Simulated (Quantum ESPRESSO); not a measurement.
# Tb2SO2: parallel and opposed starts

Does Tb2SO2 prefer parallel or opposed moments, or none?

Method: PBE with U = 7.5 eV on Tb f (atomic projectors); plane waves with SSSP 1.3 efficiency PBE potentials, no spin-orbit coupling, in Quantum ESPRESSO 7.5.

## 1. The structure

Symmetry: P-3m1, No. 164, trigonal system. Conventional cell: a = 3.810 Å, b = 3.810 Å, c = 6.614 Å, α = 90.00°, β = 90.00°, γ = 120.00°. Nearest to Tb lie 4 O at 2.28 to 2.29 Å and 3 S at 2.89 Å. Nearest to S lie 6 Tb at 2.89 Å. Nearest to O lie 4 Tb at 2.28 to 2.29 Å. Farther neighbours and most contacts between anions are not listed.

Structure file:

```cif
data_structure
_symmetry_space_group_name_H-M 'P-3m1'
_symmetry_Int_Tables_number 164
_cell_length_a 3.8096
_cell_length_b 3.8096
_cell_length_c 6.6139
_cell_angle_alpha 90.000
_cell_angle_beta 90.000
_cell_angle_gamma 120.000
_cell_volume 83.13
loop_
_atom_site_label
_atom_site_type_symbol
_atom_site_symmetry_multiplicity
_atom_site_Wyckoff_symbol
_atom_site_fract_x
_atom_site_fract_y
_atom_site_fract_z
_atom_site_occupancy
Tb1 Tb 2 d 0.66667 0.33333 0.71733 1
S1 S 1 a 0.00000 0.00000 0.00000 1
O1 O 2 d 0.66667 0.33333 0.37090 1
```

The cell comes from Materials Project 2023-11-01, a database of computed structures, and need not be the stable phase.

## 2. Run 1 (ferro ++)

The signs are those of the starting moments on the seeded atoms, the atoms that are given a moment.

The input, pw.in:

```
&CONTROL
  calculation = 'scf'
  prefix = 'pwscf'
  outdir = './tmp'
  pseudo_dir = './pseudo'
  disk_io = 'nowf'
/
&SYSTEM
  ibrav = 0
  nat = 5
  ntyp = 3
  ecutwfc = 55
  ecutrho = 440
  nbnd = 44
  occupations = 'smearing'
  smearing = 'fd'
  degauss = 0.00734986
  nspin = 2
  starting_magnetization(1) = 0.3158
  starting_magnetization(2) = 0
  starting_magnetization(3) = 0
/
&ELECTRONS
  conv_thr = 1d-08
  electron_maxstep = 150
  mixing_beta = 0.3
/
ATOMIC_SPECIES
Tb    158.9254 Tb.paw.z_19.atompaw.wentzcovitch.v1.2.upf
S      32.0600 s_pbe_v1.4.uspp.F.UPF
O      15.9990 O.pbe-n-kjpaw_psl.0.1.UPF
CELL_PARAMETERS bohr
   7.1991792339    0.0000000000    0.0000000000
  -3.5995896170    6.2346721029    0.0000000000
   0.0000000000    0.0000000000   12.4984323280
ATOMIC_POSITIONS crystal
Tb      0.6666666700    0.3333333300    0.7173265300
Tb      0.3333333300    0.6666666700    0.2826734700
S       0.0000000000    0.0000000000    0.0000000000
O       0.6666666700    0.3333333300    0.3708992100
O       0.3333333300    0.6666666700    0.6291007900
K_POINTS automatic
6 6 6 0 0 0
HUBBARD {atomic}
U Tb-4f 7.5000
```

Launch:

```bash
$ OMP_NUM_THREADS=1 mpirun -n 4 pw.x -nk 4 -in pw.in > pw.out
```

The program printed:

```text
Program PWSCF v.7.5 starts

     file Tb.paw.z_19.atompaw.wentzcovitch.v1.2.upf: wavefunction(s)  6S 0P 5D 0D 4F 0F renormalized
     file O.pbe-n-kjpaw_psl.0.1.UPF: wavefunction(s)  2P renormalized
     Message from routine setup:
     using ibrav=0 with symmetry is DISCOURAGED, use correct ibrav instead

     K-points division:     npool     =       4
     Subspace diagonalization in iterative solution of the eigenvalue problem:

     G-vector sticks info
     --------------------
     sticks:   dense  smooth     PW     G-vecs:    dense   smooth      PW
     Sum        1573     769    235                87371    30755    4923

     Using Slab Decomposition

     bravais-lattice index     =            0
     lattice parameter (alat)  =       7.1992  a.u.
     unit-cell volume          =     560.9862 (a.u.)^3
     number of atoms/cell      =            5
     number of atomic types    =            3
     number of electrons       =        56.00
     number of Kohn-Sham states=           44
     kinetic-energy cutoff     =      55.0000  Ry
     charge density cutoff     =     440.0000  Ry
     scf convergence threshold =      1.0E-08
     mixing beta               =       0.3000
     number of iterations used =            8  plain     mixing
     Exchange-correlation= SLA  PW   PBX  PBC
                           (   1   4   3   4   0   0   0)
     Hubbard projectors: atomic
     Hubbard parameters of DFT+U (Dudarev formulation) in eV:
     U(Tb-4f) =  7.5000

     Internal variables: lda_plus_u =T, lda_plus_u_kind = 0

     Internal variables: orbital_resolved =F, hub_pot_fix =F, apply_U = F

     celldm(1)=   7.199179  celldm(2)=   0.000000  celldm(3)=   0.000000
     celldm(4)=   0.000000  celldm(5)=   0.000000  celldm(6)=   0.000000

     crystal axes: (cart. coord. in units of alat)
               a(1) = (   1.000000   0.000000   0.000000 )
               a(2) = (  -0.500000   0.866025   0.000000 )
               a(3) = (   0.000000   0.000000   1.736091 )

     reciprocal axes: (cart. coord. in units 2 pi/alat)
               b(1) = (  1.000000  0.577350 -0.000000 )
               b(2) = (  0.000000  1.154701  0.000000 )
               b(3) = (  0.000000 -0.000000  0.576007 )

     PseudoPot. # 1 for Tb read from file:
     Tb.paw.z_19.atompaw.wentzcovitch.v1.2.upf
     Pseudo is Projector augmented-wave + core cor, Zval = 19.0
     Generated using ATOMPAW code
     Shape of augmentation charge: BESSEL
     Using radial grid of 1111 points,  8 beta functions with:
                l(1) =   0
                l(2) =   0
                l(3) =   1
                l(4) =   1
                l(5) =   2
                l(6) =   2
                l(7) =   3
                l(8) =   3
     Q(r) pseudized with 0 coefficients

     PseudoPot. # 2 for S  read from file:
     s_pbe_v1.4.uspp.F.UPF
     Pseudo is Ultrasoft + core correction, Zval =  6.0
     Generated by new atomic code, or converted to UPF format
     Using radial grid of  907 points,  6 beta functions with:
                l(1) =   0
                l(2) =   0
                l(3) =   1
                l(4) =   1
                l(5) =   2
                l(6) =   2
     Q(r) pseudized with  8 coefficients,  rinner =    1.300   1.300   1.300
                                                       1.300   1.300

     PseudoPot. # 3 for O  read from file:
     O.pbe-n-kjpaw_psl.0.1.UPF
     Pseudo is Projector augmented-wave + core cor, Zval =  6.0
     Generated using "atomic" code by A. Dal Corso  v.5.0.99 svn rev. 10869
     Shape of augmentation charge: BESSEL
     Using radial grid of 1095 points,  4 beta functions with:
                l(1) =   0
                l(2) =   0
                l(3) =   1
                l(4) =   1
     Q(r) pseudized with 0 coefficients

     atomic species   valence    mass     pseudopotential
     Tb               19.00   158.92540     Tb( 1.00)
     S                 6.00    32.06000     S ( 1.00)
     O                 6.00    15.99900     O ( 1.00)

     Starting magnetic structure
     atomic species   magnetization
     Tb              0.316
     S               0.000
     O               0.000

     12 Sym. Ops., with inversion, found

   Cartesian axes

     site n.     atom                  positions (alat units)
         1        Tb     tau(   1) = (   0.5000000   0.2886751   1.2453443  )
         2        Tb     tau(   2) = (  -0.0000000   0.5773503   0.4907469  )
         3        S      tau(   3) = (   0.0000000   0.0000000   0.0000000  )
         4        O      tau(   4) = (   0.5000000   0.2886751   0.6439149  )
         5        O      tau(   5) = (  -0.0000000   0.5773503   1.0921764  )

     number of k points=    34  Fermi-Dirac smearing, width (Ry)=  0.0073
                       cart. coord. in units 2pi/alat
        k(    1) = (   0.0000000   0.0000000   0.0000000), wk =   0.0046296
        k(    2) = (   0.0000000   0.0000000   0.0960011), wk =   0.0092593
        k(    3) = (   0.0000000   0.0000000   0.1920022), wk =   0.0092593
        k(    4) = (   0.0000000   0.0000000  -0.2880033), wk =   0.0046296
        k(    5) = (   0.0000000   0.1924501   0.0000000), wk =   0.0277778
        [... 29 further k-points ...]

     Dense  grid:    87371 G-vectors     FFT dimensions: (  50,  50,  90)

     Smooth grid:    30755 G-vectors     FFT dimensions: (  36,  36,  60)

     Generating pointlists ...
     new r_m :   0.2464 (alat units)  1.7738 (a.u.) for type    1
     new r_m :   0.3126 (alat units)  2.2502 (a.u.) for type    2
     new r_m :   0.2464 (alat units)  1.7738 (a.u.) for type    3

     Initial potential from superposition of free atoms

     starting charge      55.9911, renormalised to      56.0000

     STARTING HUBBARD OCCUPATIONS:

     =================== HUBBARD OCCUPATIONS ===================
     ------------------------ ATOM    1 ------------------------
     Tr[ns(  1)] (up, down, total) =   7.00000  1.00000  8.00000
     Atomic magnetic moment for atom   1 =   6.00000
     [... lines left out ...]
     ------------------------ ATOM    2 ------------------------
     Tr[ns(  2)] (up, down, total) =   7.00000  1.00000  8.00000
     Atomic magnetic moment for atom   2 =   6.00000
     [... lines left out ...]
     Number of occupied Hubbard levels =   16.0000

     Atomic wfc used for Hubbard projectors are NOT orthogonalized

     Starting wfcs are   76 randomized atomic wfcs
     Checking if some PAW data can be deallocated...

     Self-consistent Calculation

     iteration #  1     ecut=    55.00 Ry     beta= 0.30
     Davidson diagonalization with overlap
     ethr =  1.00E-02,  avg # of iterations =  2.4

     =================== HUBBARD OCCUPATIONS ===================
     ------------------------ ATOM    1 ------------------------
     Tr[ns(  1)] (up, down, total) =   7.00321  0.56713  7.57034
     Atomic magnetic moment for atom   1 =   6.43608
     [... lines left out ...]
     ------------------------ ATOM    2 ------------------------
     Tr[ns(  2)] (up, down, total) =   7.00321  0.56713  7.57034
     Atomic magnetic moment for atom   2 =   6.43608
     [... lines left out ...]
     Number of occupied Hubbard levels =   15.1407

     total energy              =   -1564.67904104 Ry
     estimated scf accuracy    <       2.28060035 Ry

     total magnetization       =    13.66 Bohr mag/cell
     absolute magnetization    =    13.85 Bohr mag/cell

     iteration #  2     ecut=    55.00 Ry     beta= 0.30
     Davidson diagonalization with overlap
     ethr =  4.07E-03,  avg # of iterations =  2.0

     total energy              =   -1565.33962528 Ry
     estimated scf accuracy    <       0.72647761 Ry

     total magnetization       =    12.00 Bohr mag/cell
     absolute magnetization    =    12.31 Bohr mag/cell

     iteration #  3     ecut=    55.00 Ry     beta= 0.30
     Davidson diagonalization with overlap
     ethr =  1.30E-03,  avg # of iterations =  1.0

     total energy              =   -1565.62634113 Ry
     estimated scf accuracy    <       0.42509396 Ry

     total magnetization       =    12.00 Bohr mag/cell
     absolute magnetization    =    12.44 Bohr mag/cell

     [... further iterations left out ...]

     iteration # 15     ecut=    55.00 Ry     beta= 0.30
     Davidson diagonalization with overlap
     ethr =  6.23E-10,  avg # of iterations =  2.9

     total energy              =   -1565.75012059 Ry
     estimated scf accuracy    <       0.00000016 Ry

     total magnetization       =    12.00 Bohr mag/cell
     absolute magnetization    =    12.20 Bohr mag/cell

     iteration # 16     ecut=    55.00 Ry     beta= 0.30
     Davidson diagonalization with overlap
     ethr =  2.79E-10,  avg # of iterations =  3.8

     total energy              =   -1565.75012085 Ry
     estimated scf accuracy    <       0.00000010 Ry

     total magnetization       =    12.00 Bohr mag/cell
     absolute magnetization    =    12.20 Bohr mag/cell

     iteration # 17     ecut=    55.00 Ry     beta= 0.30
     Davidson diagonalization with overlap
     ethr =  1.70E-10,  avg # of iterations =  1.0

     total energy              =   -1565.75012088 Ry
     estimated scf accuracy    <       0.00000003 Ry

     total magnetization       =    12.00 Bohr mag/cell
     absolute magnetization    =    12.20 Bohr mag/cell

     iteration # 18     ecut=    55.00 Ry     beta= 0.30
     Davidson diagonalization with overlap
     ethr =  5.86E-11,  avg # of iterations =  2.0

     Magnetic moment per site  (integrated on atomic sphere of radius R)
     atom   1 (R=0.246)  charge= 14.8122  magn=  5.9089
     atom   2 (R=0.246)  charge= 14.8122  magn=  5.9089
     atom   3 (R=0.313)  charge=  5.4141  magn= -0.0351
     atom   4 (R=0.246)  charge=  6.1323  magn= -0.0288
     atom   5 (R=0.246)  charge=  6.1323  magn= -0.0288

     End of self-consistent calculation

     =================== HUBBARD OCCUPATIONS ===================
     ------------------------ ATOM    1 ------------------------
     Tr[ns(  1)] (up, down, total) =   7.00268  1.04107  8.04375
     Atomic magnetic moment for atom   1 =   5.96161
     [... lines left out ...]
     ------------------------ ATOM    2 ------------------------
     Tr[ns(  2)] (up, down, total) =   7.00268  1.04107  8.04375
     Atomic magnetic moment for atom   2 =   5.96161
     [... lines left out ...]
     Number of occupied Hubbard levels =   16.0875

     [... lines left out ...]
     the Fermi energy is    12.9719 ev

!    total energy              =   -1565.75012089 Ry
     estimated scf accuracy    <          2.6E-09 Ry
     smearing contrib. (-TS)   =      -0.00000001 Ry
     internal energy E=F+TS    =   -1565.75012088 Ry

     The total energy is F=E-TS. E is the sum of the following terms:
     one-electron contribution =    -287.58961306 Ry
     hartree contribution      =     182.02122524 Ry
     xc contribution           =     -75.39964318 Ry
     ewald contribution        =    -418.17671452 Ry
     Hubbard energy            =       0.02717943 Ry
     one-center paw contrib.   =    -966.63255480 Ry

     total magnetization       =    12.00 Bohr mag/cell
     absolute magnetization    =    12.20 Bohr mag/cell

     convergence has been achieved in  18 iterations

=------------------------------------------------------------------------------=
   JOB DONE.
=------------------------------------------------------------------------------=
```

Wall time 1.9 min (4 MPI ranks of Intel Xeon Platinum 8488C (Sapphire Rapids), shared host); peak memory 1.5 GiB.

Spin moment in the atom's sphere by atom:

```
atom  spin moment in the atom's sphere (μB)
 Tb1                                   5.91
 Tb2                                   5.91
  S3                                  -0.04
  O4                                  -0.03
  O5                                  -0.03
```

Numbers from this step:

```
smearing term TS       : 7.13e-8 eV
magnetization          : 12 μB
absolute magnetization : 12.20 μB
final state            : ferromagnetic
```

(Continued in part 2 of 2.)

[Logs and program files are shortened in this print: banners, set-up blocks, solver, clock and traceback lines can be left out without a mark of their own.]

[Logs are printed without paths, hosts, clocks, repeated set-up lines and the standing remarks that a program may print on its own settings, such as how far it seeks lower states.]

[Hosts, paths, dates, database ids (printed as entryN), source tags and the programs' standing remarks are cut or masked in the printed files.]

[Where a cell is said to come from a database of computed structures, the database is the Materials Project.]
